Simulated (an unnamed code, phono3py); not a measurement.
# CaF2 (Fluorite, Fm-3m): thermal conductivity with phono3py, part 2 of 5

Aim: with force constants in hand, see how mesh, solver, isotopes and boundaries change the conductivity of CaF2 (Fluorite).

Measurements to reproduce:
- thermal conductivity 9.76 W/m/K near room temperature (given in “Predicting the lattice thermal conductivity of solids by solving the Boltzmann transport equation: AFLOW - AAPL an automated, accurate and efficient framework”, 2017, arXiv:1611.05481)

The unnamed code and phono3py 4.10.0; DFT r2SCAN, scalar-relativistic, plane waves, PAW (the session's first sound run).

So far, κ at 300 K (W/m/K): step 3 (relaxation-time solution) 11.5; step 5 (isotopes none) 11.6.

### 6. Another q-mesh, third order supercell 3×3×3, supercell 6×6×6

Level of this step: DFT r2SCAN, scalar-relativistic, plane waves, PAW; phono3py on the unnamed code's force constants (phono3py).

The q-mesh of the transport sums changes, with the same scattering terms.

File phono3py.yaml:

```yaml
phono3py:
  version: "4.10.0"
  frequency_unit_conversion_factor: 15.633302
  symmetry_tolerance: 1.00000e-05

physical_unit:
  atomic_mass: "AMU"
  length: "angstrom"

space_group:
  type: "Fm-3m"
  number: 225
  Hall_symbol: "-F 4 2 3"

primitive_matrix:
- [  1.000000000000000,  0.000000000000000,  0.000000000000000 ]
- [  0.000000000000000,  1.000000000000000,  0.000000000000000 ]
- [  0.000000000000000,  0.000000000000000,  1.000000000000000 ]

supercell_matrix:
- [   3,   0,   0 ]
- [   0,   3,   0 ]
- [   0,   0,   3 ]

# [primitive_cell block left out]
unit_cell:
  lattice:
  - [     0.000000000000000,     2.719574163500000,     2.719574163500000 ] # a
  - [     2.719574163500000,     0.000000000000000,     2.719574163500000 ] # b
  - [     2.719574163500000,     2.719574163500000,     0.000000000000000 ] # c
  points:
  - symbol: Ca # 1
    coordinates: [  0.000000000000000,  0.000000000000000,  0.000000000000000 ]
    mass: 40.078000
    reduced_to: 1
  - symbol: F # 2
    coordinates: [  0.250000000000000,  0.250000000000000,  0.250000000000000 ]
    mass: 18.998403
    reduced_to: 2
  - symbol: F # 3
    coordinates: [  0.750000000000000,  0.750000000000000,  0.750000000000000 ]
    mass: 18.998403
    reduced_to: 3

# [supercell block left out]
phonon_supercell_matrix:
- [   6,   0,   0 ]
- [   0,   6,   0 ]
- [   0,   0,   6 ]

# [phonon_primitive_cell block left out]
# [phonon_supercell block left out]
nac:
  born_effective_charge:
  - # 1 (Ca)
    - [  2.345434531981800,  0.000000000000000,  0.000000000000000 ]
    - [  0.000000000000000,  2.345434531981800,  0.000000000000000 ]
    - [  0.000000000000000,  0.000000000000000,  2.345434531981800 ]
  - # 2 (F)
    - [ -1.172717265990900,  0.000000000000000,  0.000000000000000 ]
    - [  0.000000000000000, -1.172717265990900,  0.000000000000000 ]
    - [  0.000000000000000,  0.000000000000000, -1.172717265990900 ]
  - # 3 (F)
    - [ -1.172717265990900,  0.000000000000000,  0.000000000000000 ]
    - [  0.000000000000000, -1.172717265990900,  0.000000000000000 ]
    - [  0.000000000000000,  0.000000000000000, -1.172717265990900 ]
  dielectric_constant:
    - [  2.191623522200956,  0.000000000000000,  0.000000000000000 ]
    - [  0.000000000000000,  2.191623522200956,  0.000000000000000 ]
    - [  0.000000000000000,  0.000000000000000,  2.191623522200956 ]
  unit_conversion_factor: 14.399645
```

The run is started by

```console
> phono3py phono3py.yaml --mesh 5 5 5 --br --isotope --ts 100 300 600
```

The log of the run:

```text
[banner, memory and clock lines left out]
Rust backend (phonors) using rayon (8 threads).
Running in phono3py.load mode.
Spglib version 2.8.0
----------------------------- General settings -----------------------------
Run mode: conductivity-RTA
HDF5 data compression filter: gzip
Crystal structure was read from "phono3py.yaml".
Supercell (dim): [3 3 3]
Phonon supercell (dim-fc2): [6 6 6]
Primitive matrix:
  [1. 0. 0.]
  [0. 1. 0.]
  [0. 0. 1.]
Spacegroup: Fm-3m (225)
Use -v option to watch primitive cell, unit cell, and supercell structures.
NAC parameters were read from "phono3py.yaml".
fc3 was read from "fc3.hdf5".
fc2 was read from "fc2.hdf5".
----------------------------- Force constants ------------------------------
Max drift of fc3: -0.00050000 (yxz) -0.00050000 (yxz) -0.00050000 (yzx)
Max drift of fc2: 0.00250000 (xx) 0.00250000 (xx)
--------------------------- Calculation settings ---------------------------
Non-analytical term correction (NAC): True
NAC unit conversion factor:  14.39964
BZ integration: Tetrahedron-method
Temperature:  100.0  300.0  600.0
Cutoff frequency: 0.01
Mesh sampling: [ 5 5 5 ]
Generating grid system ... [ 5 5 5 ]
fc3-r2q-transformation over three atoms: True
========================== Warning ==========================
 Phonon frequency of band index 1 at Gamma is calculated to be 0.101635.
 But this frequency is forced to be zero.
========================== Warning ==========================
 Phonon frequency of band index 2 at Gamma is calculated to be 0.101635.
 But this frequency is forced to be zero.
========================== Warning ==========================
 Phonon frequency of band index 3 at Gamma is calculated to be 0.101635.
 But this frequency is forced to be zero.
--------------------------- Phonon calculations ----------------------------
  PRB 50, 13035(R) (1994), PRB 55, 10355 (1997)
  G-cutoff distance: 1.21, Number of G-points: 307, Lambda: 0.19
Running harmonic phonon calculations...
-------------------- Lattice thermal conductivity (RTA) --------------------
Running heat capacity calculations...
Running velocity calculations...
Running isotope scattering calculations with tetrahedron method...
======================= Grid point 0 (1/10) =======================
q-point: ( 0.00  0.00  0.00)
Boundary mean free path (millimeter): 1000.000
Mass variance parameters: 2.98e-04 0.00e+00 0.00e+00
Number of triplets: 10
Frequency     group velocity (x, y, z)     |gv|
   0.102   (   0.000    0.000    0.000)    0.000
   0.102   (   0.000    0.000    0.000)    0.000
   0.102   (   0.000    0.000    0.000)    0.000
   7.857   (   0.000    0.000    0.000)    0.000
   7.857   (   0.000    0.000    0.000)    0.000
   7.857   (   0.000    0.000    0.000)    0.000
   9.830   (   0.000    0.000    0.000)    0.000
   9.830   (   0.000    0.000    0.000)    0.000
   9.830   (   0.000    0.000    0.000)    0.000
======================= Grid point 1 (2/10) =======================
q-point: ( 0.20  0.00  0.00)
Boundary mean free path (millimeter): 1000.000
Mass variance parameters: 2.98e-04 0.00e+00 0.00e+00
Number of triplets: 19
Frequency     group velocity (x, y, z)     |gv|
   2.451   ( -19.934   19.934   19.934)   34.527
   2.451   ( -19.934   19.934   19.934)   34.527
   4.054   ( -34.964   34.964   34.964)   60.559
   7.931   (  -1.414    1.414    1.414)    2.449
   7.931   (  -1.414    1.414    1.414)    2.449
   9.561   (   4.752   -4.752   -4.752)    8.230
   9.561   (   4.752   -4.752   -4.752)    8.230
[...]
[7 grid points left out]
======================= Grid point 40 (10/10) =======================
q-point: ( 0.60  0.40  0.20)
Boundary mean free path (millimeter): 1000.000
Mass variance parameters: 2.98e-04 0.00e+00 0.00e+00
Number of triplets: 39
Frequency     group velocity (x, y, z)     |gv|
[...]
5.504   (   0.000    4.497   21.908)   22.364
   5.584   (  -0.000    8.327  -38.111)   39.011
   7.275   (  -0.000   23.289   -2.096)   23.383
   7.871   (   0.000   31.143   -4.140)   31.417
   8.318   (   0.000  -11.664    2.620)   11.954
   8.924   (  -0.000  -31.255    2.334)   31.342
  10.481   (  -0.000    5.455    4.633)    7.157
  11.567   (   0.000  -14.499   -6.845)   16.033
=================== End of collection of collisions ===================
----------- Thermal conductivity (W/m-k) with tetrahedron method -----------
#  T(K)        xx         yy         zz         yz         xz         xy
  100.0      28.861     28.861     28.861     -0.000     -0.000      0.000
  300.0       8.006      8.006      8.006     -0.000     -0.000      0.000
  600.0       3.972      3.972      3.972     -0.000     -0.000      0.000

Thermal conductivity related properties were written into
"kappa-m555.hdf5".
Summary of calculation was written in "phono3py.yaml".
```

Elapsed: 5 s, on 8 threads of Arm Neoverse V1, shared host; peak memory 0.17 GiB; 5.3 s of CPU time.

This step gave:

```yaml
kappa_at_300_k: 8.006 W/m/K
kappa_xx_yy_zz_at_300_k: 8.006, 8.006, 8.006 W/m/K
```

W/m/K. Kappa, by row:

```csv
T (K),xx,yy,zz,yz,xz,xy
100,28.86,28.86,28.86,0,0,0
300,8.006,8.006,8.006,0,0,0
600,3.972,3.972,3.972,0,0,0
```

This mesh is too coarse for the transport sums: κ at 300 K comes out at 8.01 against 11.5 W/(m K) in the base run.

### 7. Another q-mesh, third order supercell 3×3×3, supercell 6×6×6 (run 2)

The q-mesh of the transport sums changes, with the same scattering terms.

phono3py.yaml is that of step 6.

The run is started by

```console
> phono3py phono3py.yaml --mesh 7 7 7 --br --isotope --ts 100 300 600
```

The log of the run:

```text
[banner, memory and clock lines left out]
Rust backend (phonors) using rayon (8 threads).
Running in phono3py.load mode.
Spglib version 2.8.0
----------------------------- General settings -----------------------------
Run mode: conductivity-RTA
HDF5 data compression filter: gzip
Crystal structure was read from "phono3py.yaml".
Supercell (dim): [3 3 3]
Phonon supercell (dim-fc2): [6 6 6]
Primitive matrix:
  [1. 0. 0.]
  [0. 1. 0.]
  [0. 0. 1.]
Spacegroup: Fm-3m (225)
Use -v option to watch primitive cell, unit cell, and supercell structures.
[...]
10.518   (   6.371    7.411   -0.000)    9.773
  11.379   (   2.168   -4.101    0.000)    4.639
=================== End of collection of collisions ===================
----------- Thermal conductivity (W/m-k) with tetrahedron method -----------
#  T(K)        xx         yy         zz         yz         xz         xy
  100.0      36.088     36.088     36.088     -0.000     -0.000      0.000
  300.0      10.187     10.187     10.187     -0.000     -0.000      0.000
  600.0       5.078      5.078      5.078     -0.000     -0.000      0.000

Thermal conductivity related properties were written into
"kappa-m777.hdf5".
Summary of calculation was written in "phono3py.yaml".
```

Wall time 5.1 s (8 threads); peak memory 0.17 GiB.

W/m/K. Kappa, by row:

```csv
T (K),xx,yy,zz,yz,xz,xy
100,36.09,36.09,36.09,0,0,0
300,10.19,10.19,10.19,0,0,0
600,5.078,5.078,5.078,0,0,0
```

κ at 300 K goes from 11.5 in the base run to 10.2 W/(m K).

### 8. Another q-mesh, third order supercell 3×3×3, supercell 6×6×6 (run 3)

The q-mesh of the transport sums changes, with the same scattering terms.

phono3py.yaml is that of step 7.

The run is started by

```console
> phono3py phono3py.yaml --mesh 11 11 11 --br --isotope --ts 100 300 600
```

The log of the run:

```text
[banner, memory and clock lines left out]
Rust backend (phonors) using rayon (8 threads).
Running in phono3py.load mode.
Spglib version 2.8.0
----------------------------- General settings -----------------------------
Run mode: conductivity-RTA
HDF5 data compression filter: gzip
Crystal structure was read from "phono3py.yaml".
Supercell (dim): [3 3 3]
Phonon supercell (dim-fc2): [6 6 6]
Primitive matrix:
  [1. 0. 0.]
  [0. 1. 0.]
  [0. 0. 1.]
Spacegroup: Fm-3m (225)
Use -v option to watch primitive cell, unit cell, and supercell structures.
[...]
10.596   (   3.864    4.623   -0.000)    6.026
  11.378   (   1.206   -3.120    0.000)    3.345
=================== End of collection of collisions ===================
----------- Thermal conductivity (W/m-k) with tetrahedron method -----------
#  T(K)        xx         yy         zz         yz         xz         xy
  100.0      39.781     39.781     39.781     -0.000     -0.000      0.000
  300.0      10.842     10.842     10.842     -0.000     -0.000      0.000
  600.0       5.391      5.391      5.391     -0.000     -0.000      0.000

Thermal conductivity related properties were written into
"kappa-m111111.hdf5".
Summary of calculation was written in "phono3py.yaml".
```

Elapsed: 8.2 s, on 8 threads; peak memory 0.17 GiB; 31 s of CPU time.

W/m/K. Kappa, by row:

```csv
T (K),xx,yy,zz,yz,xz,xy
100,39.78,39.78,39.78,0,0,0
300,10.84,10.84,10.84,0,0,0
600,5.391,5.391,5.391,0,0,0
```

κ at 300 K goes from 11.5 in the base run to 10.8 W/(m K).

### 9. Another q-mesh, third order supercell 3×3×3, supercell 6×6×6 (run 4)

The q-mesh of the transport sums changes, with the same scattering terms.

phono3py.yaml is that of step 8.

The run is started by

```console
> phono3py phono3py.yaml --mesh 13 13 13 --br --isotope --ts 100 300 600
```

The log of the run:

```text
[banner, memory and clock lines left out]
Rust backend (phonors) using rayon (8 threads).
Running in phono3py.load mode.
Spglib version 2.8.0
----------------------------- General settings -----------------------------
Run mode: conductivity-RTA
HDF5 data compression filter: gzip
Crystal structure was read from "phono3py.yaml".
Supercell (dim): [3 3 3]
Phonon supercell (dim-fc2): [6 6 6]
Primitive matrix:
  [1. 0. 0.]
  [0. 1. 0.]
  [0. 0. 1.]
Spacegroup: Fm-3m (225)
Use -v option to watch primitive cell, unit cell, and supercell structures.
[...]
10.616   (  -0.000    3.066    2.407)    3.897
  11.388   (   0.000   -4.370   -0.651)    4.418
=================== End of collection of collisions ===================
----------- Thermal conductivity (W/m-k) with tetrahedron method -----------
#  T(K)        xx         yy         zz         yz         xz         xy
  100.0      41.052     41.052     41.052     -0.000     -0.000      0.000
  300.0      11.104     11.104     11.104     -0.000     -0.000      0.000
  600.0       5.517      5.517      5.517     -0.000     -0.000      0.000

Thermal conductivity related properties were written into
"kappa-m131313.hdf5".
Summary of calculation was written in "phono3py.yaml".
```

The job ended after 14 s (8 threads; peak memory 0.17 GiB).

W/m/K. Kappa, by row:

```csv
T (K),xx,yy,zz,yz,xz,xy
100,41.05,41.05,41.05,0,0,0
300,11.1,11.1,11.1,0,0,0
600,5.517,5.517,5.517,0,0,0
```

κ at 300 K goes from 11.5 in the base run to 11.1 W/(m K).

### 10. Another q-mesh, third order supercell 3×3×3, supercell 6×6×6 (run 5)

The q-mesh of the transport sums changes, with the same scattering terms.

phono3py.yaml is that of step 9.

The run is started by

```console
> phono3py phono3py.yaml --mesh 23 23 23 --br --isotope --ts 100 300 600
```

The log of the run:

```text
[banner, memory and clock lines left out]
Rust backend (phonors) using rayon (8 threads).
Running in phono3py.load mode.
Spglib version 2.8.0
----------------------------- General settings -----------------------------
Run mode: conductivity-RTA
HDF5 data compression filter: gzip
Crystal structure was read from "phono3py.yaml".
Supercell (dim): [3 3 3]
Phonon supercell (dim-fc2): [6 6 6]
Primitive matrix:
  [1. 0. 0.]
  [0. 1. 0.]
  [0. 0. 1.]
Spacegroup: Fm-3m (225)
Use -v option to watch primitive cell, unit cell, and supercell structures.
[...]
10.635   (   1.723    2.124   -0.000)    2.735
  11.374   (   0.426   -1.731    0.000)    1.783
=================== End of collection of collisions ===================
----------- Thermal conductivity (W/m-k) with tetrahedron method -----------
#  T(K)        xx         yy         zz         yz         xz         xy
  100.0      44.430     44.430     44.430     -0.000     -0.000      0.000
  300.0      11.683     11.683     11.683     -0.000     -0.000      0.000
  600.0       5.793      5.793      5.793     -0.000     -0.000      0.000

Thermal conductivity related properties were written into
"kappa-m232323.hdf5".
Summary of calculation was written in "phono3py.yaml".
```

It took 4.2 min on 8 threads; peak memory 0.2 GiB.

κ at 300 K goes from 11.5 in the base run to 11.7 W/(m K).

### 11. Mesh convergence

This step: DFT r2SCAN, scalar-relativistic, plane waves, PAW (phono3py 4.10.0).

Series, by row:

```csv
mesh points along each axis,kappa at 100 K (W/m/K),kappa at 300 K (W/m/K),kappa at 600 K (W/m/K),seconds
5,28.86,8.006,3.972,4.96
7,36.09,10.19,5.078,5.1
11,39.78,10.84,5.391,8.24
13,41.05,11.1,5.517,13.69
19,43.56,11.52,5.712,84.74
23,44.43,11.68,5.793,249.7
```

### 12. Boundary scattering, third order supercell 3×3×3, supercell 6×6×6

A boundary term v/L is added to each rate, a simple model of grains or a thin sample.

This step: DFT r2SCAN, scalar-relativistic, plane waves, PAW; phono3py on the unnamed code's force constants (phono3py 4.10.0).

phono3py.yaml is that of step 10.

The run is started by

```console
> phono3py phono3py.yaml --mesh 19 19 19 --br --isotope --boundary-mfp 1 --ts 100 150 200 300 400 500 600 800
```

The log of the run:

```text
[banner, memory and clock lines left out]
Rust backend (phonors) using rayon (8 threads).
Running in phono3py.load mode.
Spglib version 2.8.0
----------------------------- General settings -----------------------------
Run mode: conductivity-RTA
HDF5 data compression filter: gzip
Crystal structure was read from "phono3py.yaml".
Supercell (dim): [3 3 3]
Phonon supercell (dim-fc2): [6 6 6]
Primitive matrix:
  [1. 0. 0.]
  [0. 1. 0.]
  [0. 0. 1.]
Spacegroup: Fm-3m (225)
Use -v option to watch primitive cell, unit cell, and supercell structures.
NAC parameters were read from "phono3py.yaml".
fc3 was read from "fc3.hdf5".
fc2 was read from "fc2.hdf5".
----------------------------- Force constants ------------------------------
Max drift of fc3: -0.00050000 (yxz) -0.00050000 (yxz) -0.00050000 (yzx)
Max drift of fc2: 0.00250000 (xx) 0.00250000 (xx)
--------------------------- Calculation settings ---------------------------
Non-analytical term correction (NAC): True
NAC unit conversion factor:  14.39964
BZ integration: Tetrahedron-method
Temperature:  100.0  150.0  200.0  300.0  400.0 ... 800.0
Cutoff frequency: 0.01
Mesh sampling: [ 19 19 19 ]
Generating grid system ... [ 19 19 19 ]
fc3-r2q-transformation over three atoms: True
========================== Warning ==========================
 Phonon frequency of band index 1 at Gamma is calculated to be 0.101635.
 But this frequency is forced to be zero.
========================== Warning ==========================
 Phonon frequency of band index 2 at Gamma is calculated to be 0.101635.
 But this frequency is forced to be zero.
========================== Warning ==========================
 Phonon frequency of band index 3 at Gamma is calculated to be 0.101635.
 But this frequency is forced to be zero.
--------------------------- Phonon calculations ----------------------------
  PRB 50, 13035(R) (1994), PRB 55, 10355 (1997)
  G-cutoff distance: 1.21, Number of G-points: 307, Lambda: 0.19
Running harmonic phonon calculations...
-------------------- Lattice thermal conductivity (RTA) --------------------
Running heat capacity calculations...
Running velocity calculations...
Running isotope scattering calculations with tetrahedron method...
======================= Grid point 0 (1/220) =======================
q-point: ( 0.00  0.00  0.00)
Boundary mean free path (micrometer): 1.00000
Mass variance parameters: 2.98e-04 0.00e+00 0.00e+00
Number of triplets: 220
Frequency     group velocity (x, y, z)     |gv|
   0.102   (   0.000    0.000    0.000)    0.000
   0.102   (   0.000    0.000    0.000)    0.000
   0.102   (   0.000    0.000    0.000)    0.000
   7.857   (   0.000    0.000    0.000)    0.000
   7.857   (   0.000    0.000    0.000)    0.000
   7.857   (   0.000    0.000    0.000)    0.000
   9.830   (   0.000    0.000    0.000)    0.000
   9.830   (   0.000    0.000    0.000)    0.000
   9.830   (   0.000    0.000    0.000)    0.000
======================= Grid point 1 (2/220) =======================
q-point: ( 0.05  0.00  0.00)
Boundary mean free path (micrometer): 1.00000
Mass variance parameters: 2.98e-04 0.00e+00 0.00e+00
Number of triplets: 670
Frequency     group velocity (x, y, z)     |gv|
   0.683   ( -22.831   22.831   22.831)   39.545
   0.683   ( -22.831   22.831   22.831)   39.545
   1.093   ( -37.236   37.236   37.236)   64.495
   7.861   (  -0.289    0.289    0.289)    0.501
   7.861   (  -0.289    0.289    0.289)    0.501
   9.812   (   1.256   -1.256   -1.256)    2.175
   9.812   (   1.256   -1.256   -1.256)    2.175
[...]
[217 grid points left out]
======================= Grid point 1647 (220/220) =======================
q-point: (-0.26  0.47  0.21)
Boundary mean free path (micrometer): 1.00000
Mass variance parameters: 2.98e-04 0.00e+00 0.00e+00
Number of triplets: 1810
Frequency     group velocity (x, y, z)     |gv|
[...]
5.124   (  -9.030   -6.336    0.000)   11.031
   5.982   (   9.041    0.700   -0.000)    9.068
   7.686   (  -6.471   29.581   -0.000)   30.280
   7.886   (   1.049  -11.090    0.000)   11.139
   8.250   (   1.520   16.944   -0.000)   17.012
   8.543   (  -1.847  -33.307    0.000)   33.358
  10.629   (   2.117    2.595   -0.000)    3.349
  11.375   (   0.559   -2.038    0.000)    2.113
=================== End of collection of collisions ===================
----------- Thermal conductivity (W/m-k) with tetrahedron method -----------
#  T(K)        xx         yy         zz         yz         xz         xy
  100.0      34.527     34.527     34.527     -0.000     -0.000      0.000
  150.0      22.234     22.234     22.234     -0.000     -0.000      0.000
  200.0      16.589     16.589     16.589     -0.000     -0.000      0.000
  300.0      11.104     11.104     11.104     -0.000     -0.000      0.000
  400.0       8.369      8.369      8.369     -0.000     -0.000      0.000
  500.0       6.720      6.720      6.720     -0.000     -0.000      0.000
  600.0       5.616      5.616      5.616     -0.000     -0.000      0.000
  800.0       4.228      4.228      4.228     -0.000     -0.000      0.000

Thermal conductivity related properties were written into
"kappa-m191919.hdf5".
Summary of calculation was written in "phono3py.yaml".
```

Elapsed: 84 s, on 8 threads; peak memory 0.17 GiB; 10 min of CPU time.

Numbers from this step:

- κ at 300 K: 11.1 W/m/K
- κ xx, yy, zz at 300 K: 11.1, 11.1, 11.1 W/m/K

W/m/K. Kappa, by row:

```csv
T (K),xx,yy,zz,yz,xz,xy
100,34.53,34.53,34.53,0,0,0
150,22.23,22.23,22.23,0,0,0
200,16.59,16.59,16.59,0,0,0
300,11.1,11.1,11.1,0,0,0
400,8.369,8.369,8.369,0,0,0
500,6.72,6.72,6.72,0,0,0
600,5.616,5.616,5.616,0,0,0
800,4.228,4.228,4.228,0,0,0
```

κ at 300 K goes from 11.5 in the base run to 11.1 W/(m K).

(Continued in part 3 of 5.)

[Logs are printed without paths, hosts, clocks, repeated set-up lines and the standing remarks that a program may print on its own settings, such as how far it seeks lower states.]

[Hosts, paths, dates, database ids (printed as entryN), source tags and the programs' standing remarks are cut or masked in the printed files.]

[A step with changed settings may run another functional than the one named; its input shows which.]
